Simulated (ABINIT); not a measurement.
A series of runs on BaTiO3 (P4mm).

```xyz
5
Lattice="3.9905 0.0000 0.0000 0.0000 3.9905 0.0000 0.0000 0.0000 4.0230" Properties=species:S:1:pos:R:3 pbc="T T T"
Ba    0.0000    0.0000    0.0000
Ti    1.9952    1.9952    2.1000
O     1.9952    1.9952    3.9385
O     1.9952    0.0000    1.9632
O     0.0000    1.9952    1.9632
```

The cell and positions come from the Crystallography Open Database and are kept as given unless a step says otherwise. Spin-orbit coupling is left out unless a run names it.

One G0W0 run on PBE (2×2×2 mesh, 120 bands, screening to 106.1 eV, Godby-Needs plasmon pole) corrected all points of the mesh. The rows give the lowest empty level at some of them and its correction, each set counted from its own valence top. Program: ABINIT 10.8.3.

| k point | PBE level (eV) | correction (eV) |
| --- | --- | --- |
| Γ | 1.851 | 1.484 |
| (0.000, 0.000, 0.500) | 2.002 | 1.558 |
| (0.500, 0.000, 0.000) | 2.342 | 1.571 |
| (0.500, 0.000, 0.500) | 3.602 | 1.699 |
| (0.500, 0.500, 0.500) | 4.247 | 1.717 |

Q: Fit the values against the PBE level by a straight line and predict the withheld point, (0.500, 0.500, 0.000) (PBE level = 3.663). How good is the prediction?

Least squares: the means are x = 2.809 and y = 1.606 eV; Σ(x − x̄)(y − ȳ) = 0.4054 and Σ(x − x̄)² = 4.484, so the slope is 0.09041.

correction: 1.352 +0.0904 x eV, with an r.m.s. residual of 0.023 eV. It predicts 1.683 eV; the run gave 1.736 eV, a miss of +0.053 eV, 21 % of the range of the series. The form is too simple for this series.

A rigid shift has slope zero. Here the lowest empty band is stretched by 9.0 %, and over these points the correction spans 0.25 eV.

Limits: not at the basis limit; no spin-orbit coupling; coarse k mesh.

Measured cost of this study's runs, whether or not they are used above (ABINIT, PBE, BaTiO3, 5 atoms, cutoff 38 Ha), on shared hosts:

| run | k-mesh | bands | screening cutoff | frequencies | hardware | wall time |
| --- | --- | --- | --- | --- | --- | --- |
| SCF | 6×6×6 | – | – | – | 8 MPI ranks of Arm Neoverse V2 | 36 s |
| states at fixed density | 2×2×2 | 132 | – | – | 6 MPI ranks of Arm Neoverse V2 | 22 s |
| screening | 2×2×2 | 120 | 3.9 Ha | plasmon pole | 8 MPI ranks of Arm Neoverse V2 | 9.8 s |
| G0W0 self-energy | 2×2×2 | 120 | 3.9 Ha | plasmon pole | 8 MPI ranks of Arm Neoverse V2 | 15 s |

Each time is that of one step. Some steps read the files of earlier runs, which need not all be listed here.

[Paths, hosts, dates, memory and timing lines, banners, echoed tables and standing remarks are left out of the program output.]

[Logs are printed without paths, hosts, clocks, repeated set-up lines and the standing remarks that a program may print on its own settings, such as how far it seeks lower states.]

[Runs of the session that timed out or met a known fault of the program may be left out.]

[Hosts, paths, dates, database ids (printed as entryN), source tags and the programs' standing remarks are cut or masked in the printed files.]

[G0W0 gaps are taken among the corrected bands and points alone; a level outside them can change the order at an edge.]

[Where the unnamed code stands beside ABINIT at settings called matched, ABINIT's density can come from a denser mesh and the files from another edition; pairs whose starting gaps differed by over 0.03 eV were left out, so agreement reads better than it is.]
